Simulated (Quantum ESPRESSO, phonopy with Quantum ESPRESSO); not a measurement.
# RbCl: vibrational entropy S against temperature, fitted and tested on a withheld row

System: RbCl, 1 Rb and 1 Cl in the cell, space group Pm-3m. Cell as run: a = 3.783, b = 3.783, c = 3.783 Å, angles 90.0, 90.0, 90.0°, 2 atoms.

Method: DFT LDA, scalar-relativistic, plane waves, GBRV ultrasoft pseudopotentials (Quantum ESPRESSO 7.5). Settings shared by all rows: cutoff 40 Ry, 6×6×6 k-mesh, fixed occupations, 2×2×2 q-mesh, acoustic sum rule “crystal”, DOS mesh 12×12×12. These are harmonic frequencies at zero temperature: anharmonic shifts and linewidths and thermal expansion are left out. The q mesh stands for a supercell only 7.6 Å across, so branches between the solved wavevectors are rough. The structure comes from a database and need not be the phase that is stable at ambient conditions.

Harmonic thermodynamic functions per atom, summed over the density of states scaled to three modes an atom; melting is ignored.

Computed values, one withheld:

| temperature (K) | vibrational entropy S (J/mol-atom/K) |
| --- | --- |
| 0 | 0.00 |
| 50 | 7.50 |
| 100 | 19.45 |
| 200 | 35.03 |
| 300 | 44.80 |
| 400 | ? |
| 500 | 57.36 |
| 600 | 61.88 |
| 700 | 65.71 |
| 800 | 69.02 |
| 900 | 71.95 |
| 1000 | 74.58 |

Choose a law, fit it, and give the withheld vibrational entropy S (temperature = 400 K).

**Law.** At high temperature the harmonic entropy is S = 3R [ln(T/θ₀) + 1] + b/T², with kθ₀ the geometric mean of ħω, so S − 3R ln T is a straight line in 1/T² (3R = 24.943 J/(mol K), T in K). Only rows from 300 K up are used. In symbols, S − 3R ln T = c0 + c1 (10⁴/T²), with vibrational entropy S in J/mol-atom/K.

**Fit.** Least squares on 7 rows: the means are 0.0338953 for 10⁴/T² and -97.6668 for S − 3R ln T; the sums about the means are Sxx = 0.00758787 and Sxy = 0.0191383. So c1 = Sxy/Sxx = 2.5222 and c0 = -97.6668 − c1 × 0.0338953 = -97.7522.

| temperature (K) | 10⁴/T² | S − 3R ln T | computed | fit | computed − fit |
| --- | --- | --- | --- | --- | --- |
| 300 | 0.11111 | -97.4717 | 44.80 | 44.800 | 0.000 |
| 500 | 0.04 | -97.6535 | 57.36 | 57.362 | -0.002 |
| 600 | 0.027778 | -97.6812 | 61.88 | 61.879 | 0.001 |
| 700 | 0.020408 | -97.6962 | 65.71 | 65.705 | 0.005 |
| 800 | 0.015625 | -97.7169 | 69.02 | 69.024 | -0.004 |
| 900 | 0.012346 | -97.7249 | 71.95 | 71.954 | -0.004 |
| 1000 | 0.01 | -97.7229 | 74.58 | 74.576 | 0.004 |

The intercept is 3R (1 − ln θ₀), so θ₀ = exp(1 − c0/3R) = 137 K, or 95.1 cm⁻¹.

**Prediction.** At temperature = 400 K, 10⁴/T² = 0.0625, the fit gives S − 3R ln T = -97.5946, so the law predicts 51.853 J/mol-atom/K. The computed value is 51.85 J/mol-atom/K, within one unit of its last digit of the prediction. The row lies between fitted rows, so this is an interpolation.

Measured cost of this study's runs, whether or not they are used above (LDA, RbCl, 2 atoms, k-mesh 6×6×6, cutoff 40 Ry), on shared hosts:

| program | run | q-mesh | hardware | wall time |
| --- | --- | --- | --- | --- |
| Quantum ESPRESSO's pw.x | SCF | – | 4 MPI ranks of Arm Neoverse V1 | 3.2 s |
| Quantum ESPRESSO's ph.x | phonons by linear response | 2×2×2 | 4 MPI ranks of Arm Neoverse V1 | 2.6 min |
| Quantum ESPRESSO's matdyn.x | phonon density of states | 2×2×2 | 1 thread of Arm Neoverse V1 | 1.3 s |

Each time is that of one step. Some steps read the files of earlier runs, which need not all be listed here.

[Hosts, paths, dates, database ids (printed as entryN), source tags and the programs' standing remarks are cut or masked in the printed files.]
